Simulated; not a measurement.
# MoS2 (P6_3/mmc): phonons against volume, part 3 of 5

Which modes of MoS2 drive its thermal expansion?

DFT PBEsol, scalar-relativistic, plane waves, PAW; PAW set soft_1.

So far, highest frequency (cm⁻¹): step 5 (phonons, V/V0 1) 470.

The database entry behind the starting cell differs from later determinations by our own check (about 0.3 % long), so it need not match the best structure at ambient conditions.

## Step 7: Lattice dynamics at this volume, V/V0 1.015

The same q-mesh and k-mesh are kept at every volume, so that much of their error can cancel in the differences.

input.yaml

```yaml
crystal:
  lattice:
    - [3.1436296204, 0.0, 0.0]
    - [-1.5718148102, 2.7224631114, 0.0]
    - [0.0, 0.0, 12.7506656694]
  atoms:
    - { symbol: Mo, position: [0.3333333333, 0.6666666667, 0.25] }
    - { symbol: Mo, position: [0.6666666667, 0.3333333333, 0.75] }
    - { symbol: S, position: [0.3333333333, 0.6666666667, 0.6277523996] }
    - { symbol: S, position: [0.6666666667, 0.3333333333, 0.1277523996] }
    - { symbol: S, position: [0.3333333333, 0.6666666667, 0.8722476004] }
    - { symbol: S, position: [0.6666666667, 0.3333333333, 0.3722476004] }
kpoints:
  mp_grid: { grid: [12, 12, 4] }
hamiltonian:
  xc: pbesol
  pseudopotentials: { kind: paw, paw: { folder: soft_1 }, xc_functional: pbe }
scf:
  occupations: { method: fixed }
  lower_state_search: "off"
output:
  eigenvalues: true
phonons:
  method: dfpt
  dielectric: true
  rigid_motions: translations
  qmesh: [3, 3, 1]
  temperatures: { t_max: 1000, t_step: 50 }
  qpath:
    path:
      - [[0.0, 0.0, 0.0], [0.5, 0.0, 0.0], [0.33333333, 0.33333333, 0.0], [0.0, 0.0, 0.0], [0.0, 0.0, 0.5], [0.5, 0.0, 0.5], [0.33333333, 0.33333333, 0.5], [0.0, 0.0, 0.5]]
      - [[0.5, 0.0, 0.5], [0.5, 0.0, 0.0]]
      - [[0.33333333, 0.33333333, 0.0], [0.33333333, 0.33333333, 0.5]]
    npoints: 10
```

The run is started by

```
$ dft run input.yaml --threads 18 --pin off --max-ram 92160MiB --backend cuda --events-out ev --progress --plain --runs-dir out
```

Numbers of over 12 decimals in the logs are rounded to 6 here.

The program printed:

```text
[...]
Crystal: 6 atoms, lattice volume = 109.125 Å³
Basis set: ecut = 420 eV, 2119 PW (Γ), exchange–correlation on 48×48×180 points (8 copies of the dense FFT grid, shifted against one another)
Bands: 32, of which v1, the nominal top of the filled ones, is band 26 counted from 1 (25 counted from 0)
Symmetry: 24 space group operations
k-points: 164 of 576 (irreducible under 2 space group operations, time reversal used)
[...]
optical modes at Γ + LO–TO along q̂ = [0.0000, 1.0000, 0.0000]:
      ω (cm⁻¹)  modes    IR ((D/Å)²/amu)
[...]
optical modes at Γ + LO–TO along q̂ = [0.0000, 0.0000, 1.0000]:
      ω (cm⁻¹)  modes    IR ((D/Å)²/amu)
[...]
405.00      1             0.0000
        405.64      1             0.0000
        469.26      1             0.3887
        469.42      1             0.0000
--- Phonons (arbitrary-q DFPT): 3 irreducible q on the 3×3×1 mesh ---
[...]
interpolated dispersion: 94 rows × 18 modes
[...]
[key lines of the parts left out:]
SCF converged after 11 iterations
```

It took 15 s on 1 × NVIDIA GB200 with 18 threads of Arm Neoverse V2, shared host; peak memory 4.4 GiB.

No mode is imaginary beyond numerical noise at the solved wavevectors. The highest zone-centre mode (no LO–TO term) moved by -0.1 % for a volume change of +1.5 %.

## Step 8: Relaxing at fixed volume, V/V0 0.985

Each volume of the series is relaxed in shape and positions, since modes respond to internal strain as well.

The cell differs from the one that the last finished run ended in (a 3.144 → 3.126 Å, b 3.144 → 3.126 Å, c 12.751 → 12.516 Å).

input.yaml, the sections that differ from step 7:

```yaml
crystal:
  lattice:
    - [3.1257322853, 0.0, 0.0]
    - [-1.5628661426, 2.7069635645, 0.0]
    - [0.0, 0.0, 12.5159043066]
  atoms:
    - { symbol: Mo, position: [0.3333333333, 0.6666666667, 0.25] }
    - { symbol: Mo, position: [0.6666666667, 0.3333333333, 0.75] }
    - { symbol: S, position: [0.3333333333, 0.6666666667, 0.6260580064] }
    - { symbol: S, position: [0.6666666667, 0.3333333333, 0.1260580064] }
    - { symbol: S, position: [0.3333333333, 0.6666666667, 0.8739419936] }
    - { symbol: S, position: [0.6666666667, 0.3333333333, 0.3739419936] }
output:
  forces: true
  stress: true
  eigenvalues: true
relax:
  adjacent_minimum: "off"
  f_tol: 0.001
  max_steps: 60
  cell: { stress_tol: 0.01, fix: [volume] }
# kpoints, hamiltonian, scf: as in step 7
# phonons: removed
```

The program printed:

```text
[...]
Crystal: 6 atoms, lattice volume = 105.900 Å³
Basis set: ecut = 420 eV, 2033 PW (Γ), exchange–correlation on 48×48×180 points (8 copies of the dense FFT grid, shifted against one another)
Bands: 32, of which v1, the nominal top of the filled ones, is band 26 counted from 1 (25 counted from 0)
Symmetry: 24 space group operations
[...]
cell:  # Å, volume = 105.9001 Å³
    - [3.138351, -2.8984036340062968e-11, 0]
    - [-1.569175, 2.717891, 0]
    - [0, 0, 12.415461]
  atoms:
    - { symbol: Mo, position: [0.333333, 0.666667, 0.25] }
    - { symbol: Mo, position: [0.666667, 0.333333, 0.75] }
    - { symbol: S, position: [0.333333, 0.666667, 0.624384] }
    - { symbol: S, position: [0.666667, 0.333333, 0.124384] }
    - { symbol: S, position: [0.333333, 0.666667, 0.875616] }
    - { symbol: S, position: [0.666667, 0.333333, 0.375616] }
[key lines of the parts left out:]
SCF converged after 7 iterations
Free energy (F): -13340.403445 eV
Fermi energy:    10.939492 eV
P = ⅓ Tr σ = 0.3541 GPa (3.541 kbar)
```

The job ended after 4.5 s (1 × NVIDIA GB200 with 18 threads; peak memory 1.1 GiB; 11 s of CPU time).

The steps of the relaxation:

```
step  energy less that of the first step (eV)  largest force component (eV/Å)  pressure (GPa)  volume (Å³)
   1                                   0.0000                          0.2609            2.40       105.90
   2                                  -0.0098                          0.0430           -0.01       105.90
   3                                  -0.0102                          0.0053            0.35       105.90
   4                                  -0.0102                          0.0034            0.36       105.90
   5                                  -0.0102                          0.0000            0.35       105.90
  6*                                  -0.0102                          0.0000            0.35       105.90
```

Relaxation steps marked * repeat the geometry before them on a plane-wave basis chosen anew for their cell, so energy and pressure can jump there.

The run keeps the 24 symmetry operations that it works with, so distortions that break them were not tested.

```
conventional cell, symmetrised  before   after  change
                         a (Å)   3.126   3.138  +0.4 %
                         b (Å)   3.126   3.138  +0.4 %
                         c (Å)  12.516  12.415  -0.8 %
              volume (Å³/atom)   17.65   17.65  +0.0 %
```

The atoms that moved most (Å, as changes of fractional coordinates times the final cell):

```
atom     dx     dy      dz  length
  S3  0.000  0.000  -0.021   0.021
  S4  0.000  0.000  -0.021   0.021
  S6  0.000  0.000   0.021   0.021
  S5  0.000  0.000   0.021   0.021
```

Final coordinates:

```xyz
6
Lattice="3.1384 0.0000 0.0000 -1.5692 2.7179 0.0000 0.0000 0.0000 12.4155" Properties=species:S:1:pos:R:3 pbc="T T T"
Mo    0.0000    1.8119    3.1039
Mo    1.5692    0.9060    9.3116
S     0.0000    1.8119    7.7520
S     1.5692    0.9060    1.5443
S     0.0000    1.8119   10.8712
S     1.5692    0.9060    4.6634
```

The relaxation ends with a largest force component of 1.7e-5 eV/Å.

## Step 9: Phonons, V/V0 0.985

Phonons at this volume give one point of F(V, T); meshes stay fixed along the series.

input.yaml

```yaml
crystal:
  lattice:
    - [3.1383507374, 0.0, 0.0]
    - [-1.5691753687, 2.7178914646, 0.0]
    - [0.0, 0.0, 12.4154605682]
  atoms:
    - { symbol: Mo, position: [0.3333333333, 0.6666666667, 0.25] }
    - { symbol: Mo, position: [0.6666666667, 0.3333333333, 0.75] }
    - { symbol: S, position: [0.3333333333, 0.6666666667, 0.6243843669] }
    - { symbol: S, position: [0.6666666667, 0.3333333333, 0.1243843669] }
    - { symbol: S, position: [0.3333333333, 0.6666666667, 0.8756156331] }
    - { symbol: S, position: [0.6666666667, 0.3333333333, 0.3756156331] }
kpoints:
  mp_grid: { grid: [12, 12, 4] }
hamiltonian:
  xc: pbesol
  pseudopotentials: { kind: paw, paw: { folder: soft_1 }, xc_functional: pbe }
scf:
  occupations: { method: fixed }
  lower_state_search: "off"
output:
  eigenvalues: true
phonons:
  method: dfpt
  dielectric: true
  rigid_motions: translations
  qmesh: [3, 3, 1]
  temperatures: { t_max: 1000, t_step: 50 }
  qpath:
    path:
      - [[0.0, 0.0, 0.0], [0.5, 0.0, 0.0], [0.33333333, 0.33333333, 0.0], [0.0, 0.0, 0.0], [0.0, 0.0, 0.5], [0.5, 0.0, 0.5], [0.33333333, 0.33333333, 0.5], [0.0, 0.0, 0.5]]
      - [[0.5, 0.0, 0.5], [0.5, 0.0, 0.0]]
      - [[0.33333333, 0.33333333, 0.0], [0.33333333, 0.33333333, 0.5]]
    npoints: 10
```

The program printed:

```text
[...]
Crystal: 6 atoms, lattice volume = 105.900 Å³
Basis set: ecut = 420 eV, 2033 PW (Γ), exchange–correlation on 48×48×180 points (8 copies of the dense FFT grid, shifted against one another)
Bands: 32, of which v1, the nominal top of the filled ones, is band 26 counted from 1 (25 counted from 0)
Symmetry: 24 space group operations
k-points: 164 of 576 (irreducible under 2 space group operations, time reversal used)
[...]
optical modes at Γ + LO–TO along q̂ = [0.0000, 1.0000, 0.0000]:
      ω (cm⁻¹)  modes    IR ((D/Å)²/amu)
[...]
optical modes at Γ + LO–TO along q̂ = [0.0000, 0.0000, 1.0000]:
      ω (cm⁻¹)  modes    IR ((D/Å)²/amu)
[...]
405.57      1             0.0000
        407.90      1             0.0000
        469.92      1             0.5457
        470.69      1             0.0000
--- Phonons (arbitrary-q DFPT): 3 irreducible q on the 3×3×1 mesh ---
[...]
interpolated dispersion: 94 rows × 18 modes
[...]
[key lines of the parts left out:]
SCF converged after 11 iterations
```

It took 16 s on 1 × NVIDIA GB200 with 18 threads; peak memory 4.4 GiB; 1.7 min of CPU time.

No mode is imaginary beyond numerical noise at the solved wavevectors. The highest zone-centre mode (no LO–TO term) moved by +0.2 % for a volume change of -1.5 %.

## Step 10: Relaxing at fixed volume, V/V0 1.03

Each volume of the series is relaxed in shape and positions, since modes respond to internal strain as well.

The cell differs from the one that the last finished run ended in (a 3.138 → 3.173 Å, b 3.138 → 3.173 Å, c 12.415 → 12.704 Å).

input.yaml, the sections that differ from step 9:

```yaml
crystal:
  lattice:
    - [3.172625252, 0.0, 0.0]
    - [-1.586312626, 2.747574065, 0.0]
    - [0.0, 0.0, 12.7036708302]
  atoms:
    - { symbol: Mo, position: [0.3333333333, 0.6666666667, 0.25] }
    - { symbol: Mo, position: [0.6666666667, 0.3333333333, 0.75] }
    - { symbol: S, position: [0.3333333333, 0.6666666667, 0.6260580064] }
    - { symbol: S, position: [0.6666666667, 0.3333333333, 0.1260580064] }
    - { symbol: S, position: [0.3333333333, 0.6666666667, 0.8739419936] }
    - { symbol: S, position: [0.6666666667, 0.3333333333, 0.3739419936] }
output:
  forces: true
  stress: true
  eigenvalues: true
relax:
  adjacent_minimum: "off"
  f_tol: 0.001
  max_steps: 60
  cell: { stress_tol: 0.01, fix: [volume] }
# kpoints, hamiltonian, scf: as in step 9
# phonons: removed
```

The program printed:

```text
[...]
Crystal: 6 atoms, lattice volume = 110.738 Å³
Basis set: ecut = 420 eV, 2179 PW (Γ), exchange–correlation on 48×48×180 points (8 copies of the dense FFT grid, shifted against one another)
Bands: 32, of which v1, the nominal top of the filled ones, is band 26 counted from 1 (25 counted from 0)
Symmetry: 24 space group operations
[...]
cell:  # Å, volume = 110.7382 Å³
    - [3.145078, 0, 0.0]
    - [-1.572539, 2.723718, 0.0]
    - [0.0, 0.0, 12.927182]
  atoms:
    - { symbol: Mo, position: [0.333333, 0.666667, 0.25] }
    - { symbol: Mo, position: [0.666667, 0.333333, 0.750000] }
    - { symbol: S, position: [0.333333, 0.666667, 0.629444] }
    - { symbol: S, position: [0.666667, 0.333333, 0.129444] }
    - { symbol: S, position: [0.333333, 0.666667, 0.870556] }
    - { symbol: S, position: [0.666667, 0.333333, 0.370556] }
[key lines of the parts left out:]
SCF converged after 7 iterations
Free energy (F): -13340.400715 eV
Fermi energy:    10.084613 eV
P = ⅓ Tr σ = -0.3895 GPa (-3.895 kbar)
```

It took 4.6 s on 1 × NVIDIA GB200 with 18 threads; peak memory 1.1 GiB; 11 s of CPU time.

Step by step:

```
step  energy less that of the first step (eV)  largest force component (eV/Å)  pressure (GPa)  volume (Å³)
   1                                   0.0000                          0.4784           -4.25       110.74
   2                                  -0.0373                          0.1427            0.48       110.74
   3                                  -0.0393                          0.0311           -0.43       110.74
   4                                  -0.0395                          0.0005           -0.42       110.74
   5                                  -0.0395                          0.0001           -0.39       110.74
  6*                                  -0.0395                          0.0000           -0.39       110.74
```

Relaxation steps marked * repeat the geometry before them on a plane-wave basis chosen anew for their cell, so energy and pressure can jump there.

Forces are held to the 24 operations that the run works with; a distortion that breaks them can't arise in this run.

```
conventional cell, symmetrised  before   after  change
                         a (Å)   3.173   3.145  -0.9 %
                         b (Å)   3.173   3.145  -0.9 %
                         c (Å)  12.704  12.927  +1.8 %
              volume (Å³/atom)   18.46   18.46  +0.0 %
```

The atoms that moved most (Å, as changes of fractional coordinates times the final cell):

```
atom     dx     dy      dz  length
  S3  0.000  0.000   0.044   0.044
  S5  0.000  0.000  -0.044   0.044
  S6  0.000  0.000  -0.044   0.044
  S4  0.000  0.000   0.044   0.044
```

The relaxed structure:

```xyz
6
Lattice="3.1451 0.0000 0.0000 -1.5725 2.7237 0.0000 0.0000 0.0000 12.9272" Properties=species:S:1:pos:R:3 pbc="T T T"
Mo    0.0000    1.8158    3.2318
Mo    1.5725    0.9079    9.6954
S     0.0000    1.8158    8.1369
S     1.5725    0.9079    1.6733
S     0.0000    1.8158   11.2538
S     1.5725    0.9079    4.7902
```

The relaxation ends with a largest force component of 3.3e-5 eV/Å.

## Step 11: Lattice dynamics at this volume, V/V0 1.03

The same q-mesh and k-mesh are kept at every volume, so that much of their error can cancel in the differences.

input.yaml

```yaml
crystal:
  lattice:
    - [3.1450782742, 0.0, 0.0]
    - [-1.5725391371, 2.7237176823, 0.0]
    - [0.0, 0.0, 12.9271821468]
  atoms:
    - { symbol: Mo, position: [0.3333333333, 0.6666666667, 0.25] }
    - { symbol: Mo, position: [0.6666666667, 0.3333333333, 0.75] }
    - { symbol: S, position: [0.3333333333, 0.6666666667, 0.6294442763] }
    - { symbol: S, position: [0.6666666667, 0.3333333333, 0.1294442763] }
    - { symbol: S, position: [0.3333333333, 0.6666666667, 0.8705557237] }
    - { symbol: S, position: [0.6666666667, 0.3333333333, 0.3705557237] }
kpoints:
  mp_grid: { grid: [12, 12, 4] }
hamiltonian:
  xc: pbesol
  pseudopotentials: { kind: paw, paw: { folder: soft_1 }, xc_functional: pbe }
scf:
  occupations: { method: fixed }
  lower_state_search: "off"
output:
  eigenvalues: true
phonons:
  method: dfpt
  dielectric: true
  rigid_motions: translations
  qmesh: [3, 3, 1]
  temperatures: { t_max: 1000, t_step: 50 }
  qpath:
    path:
      - [[0.0, 0.0, 0.0], [0.5, 0.0, 0.0], [0.33333333, 0.33333333, 0.0], [0.0, 0.0, 0.0], [0.0, 0.0, 0.5], [0.5, 0.0, 0.5], [0.33333333, 0.33333333, 0.5], [0.0, 0.0, 0.5]]
      - [[0.5, 0.0, 0.5], [0.5, 0.0, 0.0]]
      - [[0.33333333, 0.33333333, 0.0], [0.33333333, 0.33333333, 0.5]]
    npoints: 10
```

The program printed:

```text
[...]
Crystal: 6 atoms, lattice volume = 110.738 Å³
Basis set: ecut = 420 eV, 2167 PW (Γ), exchange–correlation on 48×48×180 points (8 copies of the dense FFT grid, shifted against one another)
Bands: 32, of which v1, the nominal top of the filled ones, is band 26 counted from 1 (25 counted from 0)
Symmetry: 24 space group operations
k-points: 164 of 576 (irreducible under 2 space group operations, time reversal used)
[...]
optical modes at Γ + LO–TO along q̂ = [0.0000, 1.0000, 0.0000]:
      ω (cm⁻¹)  modes    IR ((D/Å)²/amu)
[...]
optical modes at Γ + LO–TO along q̂ = [0.0000, 0.0000, 1.0000]:
      ω (cm⁻¹)  modes    IR ((D/Å)²/amu)
[...]
404.92      1             0.0000
        405.02      1             0.0000
        469.16      1             0.0000
        469.22      1             0.3296
--- Phonons (arbitrary-q DFPT): 3 irreducible q on the 3×3×1 mesh ---
[...]
interpolated dispersion: 94 rows × 18 modes
[...]
[key lines of the parts left out:]
SCF converged after 10 iterations
```

The job ended after 16 s (1 × NVIDIA GB200 with 18 threads; peak memory 4.3 GiB).

LO-TO term included. The phonon branches at the labelled points (cm⁻¹):

```
    point  branch 1  branch 2  branch 3  branch 4  branch 15  branch 16  branch 17  branch 18
        Γ         0         0         0        20        405        405        468        469
  halfway        92        96       111       113        410        411        424        424
        M       160       161       166       171        388        389        406        406
  halfway       171       175       178       178        382        382        400        400
        K       181       181       186       186        380        381        394        394
  halfway       108       112       131       133        408        409        413        413
        Γ         0         0         0        20        405        405        468        469
  halfway         8         8         8        18        405        405        469        469
        A        14        14        14        14        405        405        469        469
  halfway        94        94       112       112        411        411        424        424
        L       161       161       168       168        388        388        406        406
  halfway       173       173       178       178        382        382        400        400
        H       180       180       186       186        381        381        394        394
  halfway       110       110       132       132        409        409        413        413
        A        14        14        14        14        405        405        469        469
jump to L       161       161       168       168        388        388        406        406
  halfway       160       161       167       170        388        388        406        406
        M       160       161       166       171        388        389        406        406
jump to K       181       181       186       186        380        381        394        394
  halfway       180       180       186       186        380        381        394        394
        H       180       180       186       186        381        381        394        394
```

No mode is imaginary beyond numerical noise at the solved wavevectors. The highest zone-centre mode (no LO–TO term) moved by -0.2 % for a volume change of +3.0 %.

(Continued in part 4 of 5.)

[Logs are printed without paths, hosts, clocks, repeated set-up lines and the standing remarks that a program may print on its own settings, such as how far it seeks lower states.]

[Hosts, paths, dates, database ids (printed as entryN), source tags and the programs' standing remarks are cut or masked in the printed files.]

[A step with changed settings may run another functional than the one named; its input shows which.]

[Pressures of single members of a volume series are the stress at the run's cutoff; with an incomplete basis they can lie off −dE/dV of the same runs, and they are not shown converged.]
